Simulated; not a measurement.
## Na2CdCl4 (Pbam), small polaron or free electron

Question: is an added electron in Na2CdCl4 (Pbam) a free carrier or a small polaron? The trial puts it on one Na atom. The model is a cell of 140 host atoms; several levels of theory are compared, with their cost.

Main program and level: unnamed code; plane-wave PAW DFT, PBE0 form with 0.33 exact exchange; relaxation of all atoms of a supercell at fixed charge in a uniform background.

In doubt: a hybrid run on one k-point, which bears on gaps, levels and energies.

## Step 1: The starting structure

The cell holds 140 atoms: 40 Na, 20 Cd and 80 Cl. Cell: a = 13.770 Å, b = 13.770 Å, c = 19.582 Å, α = 90.0°, β = 90.0°, γ = 60.9°. It derives from Na2CdCl4 (space group Pbam). Nearest the centre at fractional (0.798, 0.386, 0.500): Na62 at 0.01 Å, Cl78 at 2.95 Å, Cl106 at 2.95 Å, Cl102 at 2.96 Å, Cl74 at 2.96 Å, Cl84 at 3.06 Å, Cl82 at 3.09 Å, Cl72 at 3.42 Å. The cell carries charge −1.

Screening for the image-charge correction: ε∞ = (2.92, 3.06, 3.11), ε0 = (7.21, 10.01, 7.47), computed on the host (DFPT, PBEsol).

The cell's shortest repeat is 13.8 Å.

The centre named in tables marks the trial (one Na atom), and distances without another origin count from it. The distances above are those of the displaced start.

## Step 2: Relaxation with the electron, PBE0 (α = 0.33)

Semilocal functionals spread an added carrier through self-interaction, so the relaxation is made with exact exchange mixed in. Its share α is set to 1/ε∞ of the host. A carrier doesn't trap itself from the perfect lattice, where equivalent sites compete, so the atoms around the trial site start displaced and the spin starts there. The total moment is locked to that of one carrier.

The input, qm1_M1_trap.hrelax/input.yaml:

```yaml
crystal:
  lattice:
    - [6.98281772, 11.86862035, 0.0]
    - [-6.98281772, 11.86862035, 0.0]
    - [0.0, 0.0, 19.58244916]
  atoms:
    - { symbol: Na, position: [0.38589, 0.296913, 0.1] }
    - { symbol: Na, position: [0.88589, 0.796913, 0.1] }
[... 28 atom lines left out ...]
    - { symbol: Na, position: [0.11411, 0.203087, 0.3] }
    - { symbol: Na, position: [0.61411, 0.703087, 0.3] }
[... 1 atom line left out ...]
    - { symbol: Na, position: [0.796913, 0.38589, 0.3] }
[... 1 atom line left out ...]
    - { symbol: Na, position: [0.703087, 0.11411, 0.3] }
[... 7 atom lines left out ...]
    - { symbol: Cl, position: [0.855241, 0.600856, 0.3] }
[... 1 atom line left out ...]
    - { symbol: Cl, position: [0.6644, 0.539416, 0.2] }
[... 3 atom lines left out ...]
    - { symbol: Cl, position: [0.960584, 0.3356, 0.2] }
[... 3 atom lines left out ...]
    - { symbol: Cl, position: [0.600856, 0.355241, 0.3] }
[... 1 atom line left out ...]
    - { symbol: Cl, position: [0.899144, 0.144759, 0.3] }
[... 2 atom lines left out ...]
    - { symbol: Na, position: [0.11411, 0.203087, 0.5] }
    - { symbol: Na, position: [0.61411, 0.703087, 0.5] }
[... 1 atom line left out ...]
    - { symbol: Na, position: [0.796913, 0.38589, 0.5], spin: 1.0 }
[... 1 atom line left out ...]
    - { symbol: Na, position: [0.703087, 0.11411, 0.5] }
    - { symbol: Cd, position: [0.0, 0.5, 0.4] }
[... 1 atom line left out ...]
    - { symbol: Cd, position: [0.0, 0.0, 0.4] }
    - { symbol: Cd, position: [0.5, 0.5, 0.4] }
    - { symbol: Cl, position: [0.144759, 0.399144, 0.5] }
[... 2 atom lines left out ...]
    - { symbol: Cl, position: [0.855241, 0.600856, 0.5] }
    - { symbol: Cl, position: [0.1644, 0.039416, 0.4] }
    - { symbol: Cl, position: [0.657286, 0.547625, 0.394638] }
[... 1 atom line left out ...]
    - { symbol: Cl, position: [0.8356, 0.960584, 0.4] }
    - { symbol: Cl, position: [0.460584, 0.8356, 0.4] }
    - { symbol: Cl, position: [0.969303, 0.332863, 0.394638] }
[... 1 atom line left out ...]
    - { symbol: Cl, position: [0.539416, 0.1644, 0.4] }
[... 1 atom line left out ...]
    - { symbol: Cl, position: [0.590889, 0.353581, 0.5] }
    - { symbol: Cl, position: [0.399144, 0.644759, 0.5] }
    - { symbol: Cl, position: [0.904328, 0.132329, 0.5] }
[... 2 atom lines left out ...]
    - { symbol: Na, position: [0.11411, 0.203087, 0.7] }
    - { symbol: Na, position: [0.61411, 0.703087, 0.7] }
[... 1 atom line left out ...]
    - { symbol: Na, position: [0.796913, 0.38589, 0.7] }
[... 1 atom line left out ...]
    - { symbol: Na, position: [0.703087, 0.11411, 0.7] }
    - { symbol: Cd, position: [0.0, 0.5, 0.6] }
[... 1 atom line left out ...]
    - { symbol: Cd, position: [0.0, 0.0, 0.6] }
    - { symbol: Cd, position: [0.5, 0.5, 0.6] }
[... 3 atom lines left out ...]
    - { symbol: Cl, position: [0.855241, 0.600856, 0.7] }
    - { symbol: Cl, position: [0.1644, 0.039416, 0.6] }
    - { symbol: Cl, position: [0.657286, 0.547625, 0.605362] }
[... 1 atom line left out ...]
    - { symbol: Cl, position: [0.8356, 0.960584, 0.6] }
    - { symbol: Cl, position: [0.460584, 0.8356, 0.6] }
    - { symbol: Cl, position: [0.969303, 0.332863, 0.605362] }
[... 1 atom line left out ...]
    - { symbol: Cl, position: [0.539416, 0.1644, 0.6] }
[... 1 atom line left out ...]
    - { symbol: Cl, position: [0.600856, 0.355241, 0.7] }
[... 1 atom line left out ...]
    - { symbol: Cl, position: [0.899144, 0.144759, 0.7] }
[... 17 atom lines left out ...]
    - { symbol: Cl, position: [0.6644, 0.539416, 0.8] }
[... 3 atom lines left out ...]
    - { symbol: Cl, position: [0.960584, 0.3356, 0.8] }
[... 5 atom lines left out ...]
    - { symbol: Cl, position: [0.899144, 0.144759, 0.9] }
  host:
    repeats: [1, 1, 5]
    atoms:
      - { symbol: Na, position: [0.38589, 0.296913, 0.5] }
      - { symbol: Na, position: [0.88589, 0.796913, 0.5] }
      # ... 26 more atoms of the perfect host
total_charge: -1
basis:
  ecutwfc: 420
  xc_grid: 2
hamiltonian:
  xc: { preset: pbe0, exx: 0.33 }
kpoints:
  mp_grid: { grid: [1, 1, 1] }
magnetization:
  spin_polarized: true
  initial_magnetization: 1
  spin_locking: { lock_magnetization: hard }
scf:
  occupations: { method: fixed }
  max_iter: 100
output:
  forces: true
  charged_corrections:
    epsilon: [2.92, 3.06, 3.11]
    static_epsilon: [7.21, 10.01, 7.47]
    defect_position: [0.797749, 0.38577, 0.5]
relax:
  f_tol: 0.03
  max_steps: 45
  random_displacement: { amplitude: 0.02, seed: 625 }
checkpoint:
  write: "../qm1_M1_trap.hrelax.run"
  compress: false
  write_wavefunctions: true
  write_every: 100000
```

Command:

```bash
$ dft run input.yaml --threads 32 --pin off --max-ram 131891MiB --backend cuda --events-out ev --progress --plain --runs-dir out
```

Numbers of over 12 decimals in the logs are rounded to 6 here.

The log of the run:

```text
[... repeated set-up lines and file paths are left out, and long positions are rounded to six places ...]
Engine: dft, aarch64-unknown-linux-gnu
Pseudopotentials: kind: paw
Pseudopotential: Na, paw, valence charge 9, recommended cutoff 420 eV (normal), Na.paw
Pseudopotential: Cd, paw, valence charge 20, recommended cutoff 420 eV (normal), Cd.paw
Pseudopotential: Cl, paw, valence charge 7, recommended cutoff 420 eV (normal), Cl.paw
Functional definition: unnamed
  parameter a_1 = 0.33
  exchange = (1 - a_1)*pbe_x + a_1*exact_x
  correlation = pbe_c
davidson cushion auto → on  (no smearing: the cushion is to keep the highest requested band from converging to the state above it; pin scf.eigensolver.cushion to override)
device memory: the entry about to start is reckoned to put 14.1 GiB on a device that reports 182.5 GiB free
GPU FFT provider: cuFFT
GPU libraries: cuBLAS 13.8.1, cuFFT 12.4.0, cuSOLVER 12.3.2
GPU matrix products: emulated (plane waves: as basis.precision tells), large ones in fixed point in workspaces of 1.00 GiB
Crystal: 140 atoms, lattice volume = 3245.846 Å³
Basis set: ecut = 420 eV, 63369 PW (Γ), exchange–correlation on 192×192×270 points (8 copies of the dense FFT grid, shifted against one another)
Bands: 801, of which v1, the nominal top of the filled ones, is band 661 counted from 1 (660 counted from 0)
Symmetry: 1 space group operations
k-points: 1
Non-local potential: Na, projectors of the file, l = 0: 3, l = 1: 2, l = 2: 1
Non-local potential: Cd, projectors of the file, l = 0: 3, l = 1: 2, l = 2: 2, l = 3: 1
Non-local potential: Cl, projectors of the file, l = 0: 2, l = 1: 2, l = 2: 2
PAW form: soft (Blöchl's): semilocal exchange-correlation on the pseudo side does not see the compensation charge
PAW frozen core: Na, regenerated for the run's functional, and the local potential with it (the file was generated under x = pbe(κ = 0.804, μ = 0.219515), c = pbe(β = 0.066725))
PAW frozen core: Cd, regenerated for the run's functional, and the local potential with it (the file was generated under x = pbe(κ = 0.804, μ = 0.219515), c = pbe(β = 0.066725))
PAW frozen core: Cl, regenerated for the run's functional, and the local potential with it (the file was generated under x = pbe(κ = 0.804, μ = 0.219515), c = pbe(β = 0.066725))
PAW one-centre angular grid: Na, 110 points (default); XC on 64 Gauss nodes
PAW one-centre angular grid: Cd, 590 points (default); XC on 64 Gauss nodes
PAW one-centre angular grid: Cl, 110 points (default); XC on 64 Gauss nodes
Initial density: superposition of atomic densities (chi_scale 0.1, normalization cell, long waves kept (reshape's long-wave potential 0.05 eV rms))
Starting moments: Σ|m| = 1 μB on 1 of 140 sites
Initial wavefunctions: pseudopotential atomic-orbital guess
GPU buffer pool allocated for 1244160 grid points (all kernels)
GPU transforms: local potential and band sums: pruned to the plane-wave sphere, on 96×96×135
Functional: x = pbe(κ = 0.804, μ = 0.219515), c = pbe(β = 0.066725), warm-up for x = 0.67 pbe(κ = 0.804, μ = 0.219515) + 0.33 exact, c = pbe(β = 0.066725)
iter 1 solved again at ethr=1.21e-2 eV; its pass at ethr=1.00e-1 eV (dr2=1.60e2 eV) is discarded
SCF iter   1: F=—  HF=-311178.752010 eV  |Δ(HF+E_count)|=         —  Δρ=3.74e-2 (↑3.60e-2 ↓3.74e-2)  dr2=1.61e2  dr2_m=1.79e0  M=1.000 μB ∫|m|=1.038 μB  Hψ=8859
preconditioner: auto → none  [insulator: Δε(μ)=0.921 eV  Ē_g=12.558 eV  n_scr=698 (ndim 8)  ℏωp=18.9 eV  f_vac=0.037]
SCF iter   2: F=—  HF=-311119.229371 eV  |Δ(HF+E_count)|=    5.95e1  Δρ=1.59e-2 (↑1.46e-2 ↓1.59e-2)  dr2=2.52e1  dr2_m=8.94e-1  M=1.000 μB ∫|m|=1.036 μB  Hψ=4013
iter 3 solved again at ethr=1.53e-4 eV; its pass at ethr=1.91e-3 eV (dr2=2.02e0 eV) is discarded
SCF iter   3: F=—  HF=-311109.260823 eV  |Δ(HF+E_count)|=    9.97e0  Δρ=5.18e-3 (↑4.78e-3 ↓5.18e-3)  dr2=2.05e0  dr2_m=2.35e-1  M=1.000 μB ∫|m|=1.038 μB  Hψ=7834
SCF iter   4: F=—  HF=-311108.854884 eV  |Δ(HF+E_count)|=   4.06e-1  Δρ=1.67e-3 (↑1.61e-3 ↓1.67e-3)  dr2=1.83e-1  dr2_m=2.92e-2  M=1.000 μB ∫|m|=1.043 μB  Hψ=3918
SCF iter   5: F=—  HF=-311108.889359 eV  |Δ(HF+E_count)|=   3.45e-2  Δρ=3.43e-4 (↑3.43e-4 ↓3.43e-4)  dr2=1.41e-2  dr2_m=9.78e-4  M=1.000 μB ∫|m|=1.049 μB  Hψ=4865
SCF iter   6: F=—  HF=-311108.896507 eV  |Δ(HF+E_count)|=   7.15e-3  Δρ=1.28e-4 (↑1.28e-4 ↓1.26e-4)  dr2=5.34e-3  dr2_m=1.11e-4  M=1.000 μB ∫|m|=1.051 μB  Hψ=4723
SCF iter   7: F=—  HF=-311108.896568 eV  |Δ(HF+E_count)|=   6.12e-5  Δρ=7.02e-5 (↑7.02e-5 ↓6.77e-5)  dr2=2.04e-3  dr2_m=3.18e-5  M=1.000 μB ∫|m|=1.052 μB  Hψ=4379
SCF iter   8: F=—  HF=-311108.896503 eV  |Δ(HF+E_count)|=   6.53e-5  Δρ=3.93e-5 (↑3.93e-5 ↓3.83e-5)  dr2=4.19e-4  dr2_m=7.88e-6  M=1.000 μB ∫|m|=1.053 μB  Hψ=3890
SCF iter   9: F=—  HF=-311108.896482 eV  |Δ(HF+E_count)|=   2.14e-5  Δρ=1.32e-5 (↑1.32e-5 ↓1.26e-5)  dr2=2.50e-5  dr2_m=1.21e-6  M=1.000 μB ∫|m|=1.053 μB  Hψ=4134
SCF iter  10: F=—  HF=-311108.896494 eV  |Δ(HF+E_count)|=   1.18e-5  Δρ=4.15e-6 (↑4.15e-6 ↓4.05e-6)  dr2=2.56e-6  dr2_m=9.84e-8  M=1.000 μB ∫|m|=1.054 μB  Hψ=4775
SCF iter  11: F=—  HF=-311108.896494 eV  |Δ(HF+E_count)|=   7.95e-7  Δρ=1.66e-6 (↑1.64e-6 ↓1.66e-6)  dr2=3.31e-7  dr2_m=1.66e-8  M=1.000 μB ∫|m|=1.054 μB  Hψ=4556
SCF iter  12: F=—  HF=-311108.896495 eV  |Δ(HF+E_count)|=   2.09e-7  Δρ=6.25e-7 (↑6.25e-7 ↓5.87e-7)  dr2=1.08e-7  dr2_m=3.01e-9  M=1.000 μB ∫|m|=1.054 μB  Hψ=4701
SCF iter  13: F=-311108.896495 eV  HF=-311108.896495 eV  |Δ(HF+E_count)|=   1.37e-8  Δρ=2.64e-7 (↑2.63e-7 ↓2.64e-7)  dr2=1.42e-8  dr2_m=8.46e-10  M=1.000 μB ∫|m|=1.054 μB sched 8.16e-12)  Hψ=3843
SCF 1 converged in 13 iterations: F = -311108.896495 eV  dr2 = 1.42e-8
  greatest PAW one-centre occupation: 1.000 electrons in one spin orbital (limit 2), on the Cd atom at site 94 (counted from 0), in its partial waves of l = 0
Initial density: handed on by an earlier stage of this run
Starting moments: Σ|m| = 1 μB on 1 of 140 sites; this step starts from the density that it was given
Initial wavefunctions: those handed on with the density
Functional: x = 0.67 pbe(κ = 0.804, μ = 0.219515) + 0.33 exact, c = pbe(β = 0.066725)
Exchange kernel: α = 0.3300, full range, Wigner–Seitz truncation, v(0) = 7404.9829 eV·Å³, q-mesh 1×1×1, nearest image of the exchange supercell L = 13.77 Å, pair-density grid 60×60×90, without the augmentation charges, whose exchange is taken in its separable [...]
Frozen-core exchange: fock
iter 1 solved again at ethr=5.64e-5 eV; its pass at ethr=1.00e-1 eV (dr2=7.45e-1 eV) is discarded
[...]
SCF iter   1: F=—  HF=-311311.459818 eV  |Δ(HF+E_count)|=         —  Δρ=4.08e-5 (↑4.08e-5 ↓4.07e-5)  dr2=8.97e-5  dr2_m=5.06e-9  M=1.000 μB ∫|m|=1.118 μB  Hψ=3883
SCF iter   2: F=—  HF=-311311.459822 eV  |Δ(HF+E_count)|=   3.75e-6  Δρ=2.66e-5 (↑2.66e-5 ↓2.65e-5)  dr2=3.86e-5  dr2_m=3.79e-9  M=1.000 μB ∫|m|=1.118 μB  Hψ=4532
SCF iter   3: F=—  HF=-311311.459806 eV  |Δ(HF+E_count)|=   1.57e-5  Δρ=1.15e-5 (↑1.15e-5 ↓1.15e-5)  dr2=1.17e-5  dr2_m=4.19e-10  M=1.000 μB ∫|m|=1.118 μB  Hψ=4889
SCF iter   4: F=—  HF=-311311.459800 eV  |Δ(HF+E_count)|=   6.28e-6  Δρ=3.79e-6 (↑3.72e-6 ↓3.79e-6)  dr2=1.17e-6  dr2_m=2.70e-10  M=1.000 μB ∫|m|=1.118 μB  Hψ=4094
SCF iter   5: F=—  HF=-311311.459800 eV  |Δ(HF+E_count)|=   5.80e-7  Δρ=1.11e-6 (↑1.09e-6 ↓1.11e-6)  dr2=1.13e-7  dr2_m=3.98e-11  M=1.000 μB ∫|m|=1.118 μB  Hψ=4523
SCF iter   6: F=-311311.459799 eV  HF=-311311.459799 eV  |Δ(HF+E_count)|=   5.13e-8  Δρ=1.98e-7 (↑1.98e-7 ↓1.96e-7)  dr2=2.46e-9  dr2_m=1.14e-11  M=1.000 μB ∫|m|=1.118 μB sched 8.31e-12)  Hψ=4135  reapply=1
SCF 3 converged in 6 iterations: F = -311311.459799 eV  dr2 = 2.46e-9
  Residual-converged pass: ⟨swp⟩=2.0  Hψ=2200  notcnv=0  max |occ|·‖R‖ = 6.5e-6 eV (tolerance 6.7e-6 eV)  dr2=2.51e-9  dr2_m=1.10e-11  dr2_onsite=5.63e-10  max |Δocc| = 0.0e0
hybrid outer 2: dexx = +3.516e-5 eV, tail = 6.99e-7 eV, Δε = 3.86e-3 eV (about 1.02e-4 eV left of the loop's levels), ΔF = 5.24e-3 eV/Å (tail 6.40e-4)
WARN: the filled states extend beyond the cell (their overlap across the Brillouin zone is 0.016, against 0 in a metal and nearly 1 for localised states). With one k-point a hybrid's gap, moments and forces can then be wrong. [...]
this state was not tested for a lower state beside it, because the functional holds exact exchange (a hybrid, or Hartree-Fock), whose exchange loop this test does not read (fock_operator); [...]
relax step   1: F+E_penalty+E_count = -311311.45980270 eV  Δ(F+E_penalty+E_count) = +0.000e0 eV  max|allowed force component| = 8.567e-1 eV/Å  Δτ_max = 0.0000 Å  (25 SCF iters, accepted)
[... the SCF cycles and remarks between the steps are left out from here to the last step ...]
relax step   2: F+E_penalty+E_count = -311311.83407891 eV  Δ(F+E_penalty+E_count) = -3.743e-1 eV  max|allowed force component| = 2.097e-1 eV/Å  Δτ_max = 0.1949 Å  (13 SCF iters, dr2 threshold 4.59e-5 eV, accepted)
relax step   3: F+E_penalty+E_count = -311311.89416844 eV  Δ(F+E_penalty+E_count) = -6.009e-2 eV  max|allowed force component| = 8.104e-3 eV/Å  Δτ_max = 0.0619 Å  (20 SCF iters, dr2 threshold 2.75e-6 eV, accepted)
iter 1 solved again at ethr=1.29e-12 eV; its pass at ethr=1.00e-1 eV (dr2=1.70e-8 eV) is discarded
SCF iter   1: F=—  HF=-311311.894168 eV  |Δ(HF+E_count)|=         —  Δρ=2.98e-7 (↑2.98e-7 ↓2.97e-7)  dr2=2.25e-8  dr2_m=2.90e-13  M=1.000 μB ∫|m|=1.121 μB sched 1.29e-12)  Hψ=7653  reapply=2
SCF iter   2: F=-311311.894168 eV  HF=-311311.894168 eV  |Δ(HF+E_count)|=   8.27e-9  Δρ=1.31e-7 (↑1.31e-7 ↓1.31e-7)  dr2=4.09e-9  dr2_m=1.16e-13  M=1.000 μB ∫|m|=1.121 μB sched 1.29e-12)  Hψ=3599
SCF 11 converged in 2 iterations: F = -311311.894168 eV  dr2 = 4.09e-9
  Residual-converged pass: ⟨swp⟩=2.0  Hψ=1938  notcnv=0  max |occ|·‖R‖ = 6.6e-6 eV (tolerance 6.7e-6 eV)  dr2=4.08e-9  dr2_m=1.16e-13  dr2_onsite=2.39e-10  max |Δocc| = 0.0e0
hybrid outer 1: dexx = +2.865e-10 eV, tail = 8.66e-9 eV
SCF iter   1: F=—  HF=-311311.894168 eV  |Δ(HF+E_count)|=         —  Δρ=1.14e-7 (↑1.14e-7 ↓1.14e-7)  dr2=2.85e-9  dr2_m=1.15e-13  M=1.000 μB ∫|m|=1.121 μB sched 3.28e-12)  Hψ=5897  reapply=4
SCF iter   2: F=-311311.894168 eV  HF=-311311.894168 eV  |Δ(HF+E_count)|=  9.31e-10  Δρ=4.52e-8 (↑4.48e-8 ↓4.52e-8)  dr2=3.94e-10  dr2_m=6.06e-14  M=1.000 μB ∫|m|=1.121 μB sched 1.00e-12)  Hψ=3952  reapply=2
SCF 12 converged in 2 iterations: F = -311311.894168 eV  dr2 = 3.94e-10
  Residual-converged pass: ⟨swp⟩=2.0  Hψ=2733  notcnv=0  max |occ|·‖R‖ = 2.3e-7 eV (tolerance 6.8e-7 eV)  dr2=3.87e-10  dr2_m=6.06e-14  dr2_onsite=3.84e-11  max |Δocc| = 0.0e0
hybrid outer 2: dexx = +2.200e-10 eV, tail = 8.68e-10 eV, Δε = 2.85e-6 eV (about 2.33e-6 eV left of the loop's levels), ΔF = 1.07e-4 eV/Å (tail 9.25e-4)
the filled states extend beyond the cell (their overlap across the Brillouin zone is 0.000, against 0 in a metal and nearly 1 for localised states). With one k-point a hybrid's gap, moments and forces can then be wrong. [...]
this state was not tested for a lower state beside it, because the functional holds exact exchange (a hybrid, or Hartree-Fock), whose exchange loop this test does not read (fock_operator); [...]
relax step   4: F+E_penalty+E_count = -311311.89416845 eV  Δ(F+E_penalty+E_count) = -5.995e-9 eV  max|allowed force component| = 7.988e-3 eV/Å  Δτ_max = 0.0000 Å  (4 SCF iters, accepted)
hybrid SCF converged: 2 outer / 4 inner (+0 warm-up), last move |dexx| = 2.20e-10 eV, tail = 8.68e-10 eV
Magnetization: 1.0000 μB (661.0000 up, 660.0000 down)
Absolute magnetization: 1.1333 μB (∫|ρ↑−ρ↓|, with the PAW one-centre terms)
Spin contamination: 0.0004 ħ² per cell (⟨S²⟩ above its minimum at these occupations)
Per-site moments (μB) at R_I (Å): [(0.00122147, 1.156652), (0.00122115, 1.155934), (0.00122552, 1.156166), [... 6 left out ...]
Free energy (F): -311311.894168 eV
Harris-Foulkes:  -311311.894168 eV  (|F-HF|=3.49e-10)
Internal energy: -311311.894168 eV  (E = F + TS)
E sigma→0 (E₀):  -311311.894168 eV
Fermi energy:    6.791502 (↑ 6.791502, ↓ 0.971517) eV
--- Per-component energies (eV) ---
  E_band       = -25466.508380
  E_kinetic    = 27925.995462
  E_local      = -160318.723341  (includes V_loc(G=0)·N_el)
  E_nonlocal   = 7609.454711
  E_hartree    = 66386.120681
  E_xc         = -9546.367663
  E_vxc        = -11328.419456  (∫ρ·V_xc dr)
  E_exx        = -6960.558453  (= α·E_x^exact, valence–valence)
  E_paw        = -142399.001354  (= ΣΔE_a)
  E_vpaw       = -8205.946640  (= ΣTr[D̂ρ^β])
  E_aug_tail   = 0.006306  (compensation charges beyond the density's cutoff)
  E_ewald      = -93980.129446
  E_core_change = -28.691071  (= ΣΔE_core)
  E_smearing   = -0.000000  (= −TS)
  E_closure    = -0.000000  (closes the sum)
  E_deformation_potential = -10.756142  (in the stress; not in F)
  Σ components = -311311.894168   (vs F -311311.894168, Δ=0.00e0)
--- Forces (eV/Å), atoms counted from 1 ---
  atom   1  Na    -0.00261850     0.00208650    -0.00029625
  atom   2  Na     0.00134950    -0.00209772    -0.00165787
  [... 4 atoms left out ...]
  [... 134 more lines of this table ...]
  max |Σ_I F_I| component: 1.13e-4 eV/Å
--- Charged-cell corrections in eV (Makov–Payne, q = -1.000 e, ε = [7.210, 10.010, 7.470]) ---
  F (periodic)     = -311311.894168  (uncorrected; the corrections below are reported, never added to it)
  E_corr1          = +0.155572  (monopole, q²α_M/2ε̄L, of the cell on which ε is isotropic)
  F Makov-Payne    = -311311.738596  (F + E_corr1; no measured alignment; for a localised charge, not one spread in a band: unchecked)
  no potential alignment in this run, which stands beside a crystal: run the host's input off dft write-host-input, and read the two finished runs by dft place-levels (neither reads a slab, a wire or a sheet, whose cell leaves a vacuum)
--- Band table (eV) ---
  k-point 0 ↑: bands = ["-105.4782", "-105.4775", "-105.4771", "-105.4769", "-105.4764", "-105.4764", "-105.4764", "-105.4761", "-105.4759", [... rest cut ...]
  k-point 0 ↓: bands = ["-105.4746", "-105.4738", "-105.4734", "-105.4732", "-105.4728", "-105.4728", "-105.4727", "-105.4724", "-105.4722", [... rest cut ...]
  guard bands above this table: 73 of the run's 801 bands. The solve was not asked for them (output.publish_guard_bands: true or output.eigenvalues: true publishes all)
--- Relaxed structure (4 steps of the walk, 4 accepted, 0 SCFs on fresh bases) ---
  F+E_penalty+E_count = -311311.89416845 eV   max|allowed force component| = 7.988e-3 eV/Å
  atoms:
    - { symbol: Na, position: [0.385105, 0.296519, 0.099929] }
    - { symbol: Na, position: [0.885013, 0.796745, 0.100059] }
    [... 4 atoms left out ...]
  [... 134 more lines of this table ...]
```

It took 94 s on 1 × NVIDIA GB200 with 32 threads of Arm Neoverse V2, shared host; peak memory 5.7 GiB.

The steps of the relaxation:

```tsv
step	energy less that of the first step (eV)	largest force component (eV/Å)
1	0.0000	0.8567
2	-0.3743	0.2097
3	-0.4344	0.0081
4	-0.4344	0.0080
```

The atoms that moved most (Å, from the sites as typed, ahead of the random displacement):

```tsv
atom	dx	dy	dz	length
Cl82	0.075	0.153	-0.001	0.170
Cl84	-0.144	0.077	0.001	0.163
Cl78	-0.080	-0.087	0.102	0.156
Cl106	-0.076	-0.083	-0.103	0.153
Cl102	0.108	0.000	-0.104	0.150
Cl74	0.106	0.002	0.102	0.147
Cl14	0.019	-0.015	0.002	0.024
Cl56	-0.020	-0.013	-0.001	0.023
```

The moves above count from the input, in which the atoms at the trial site were already displaced.

The atoms nearest to the centre after the run:

```tsv
atom	distance (Å)
Na62	0.011
Cl78	2.792
Cl106	2.795
Cl102	2.815
Cl74	2.818
Cl84	2.896
Cl82	2.920
Cl72	3.426
```

The sizes of the moments in the atoms' spheres add to about 0.4 μB, shared by more than 30 atoms in effect: the carrier has spread out.

(Part 1 of 2 ends here.)

[Logs are printed without paths, hosts, clocks, repeated set-up lines and the standing remarks that a program may print on its own settings, such as how far it seeks lower states.]

[Hosts, paths, dates, database ids (printed as entryN), source tags and the programs' standing remarks are cut or masked in the printed files.]

[For some hosts the program warned that the k-mesh of the response run may be too coarse for force constants and the static dielectric constant; such warnings are not shown here.]
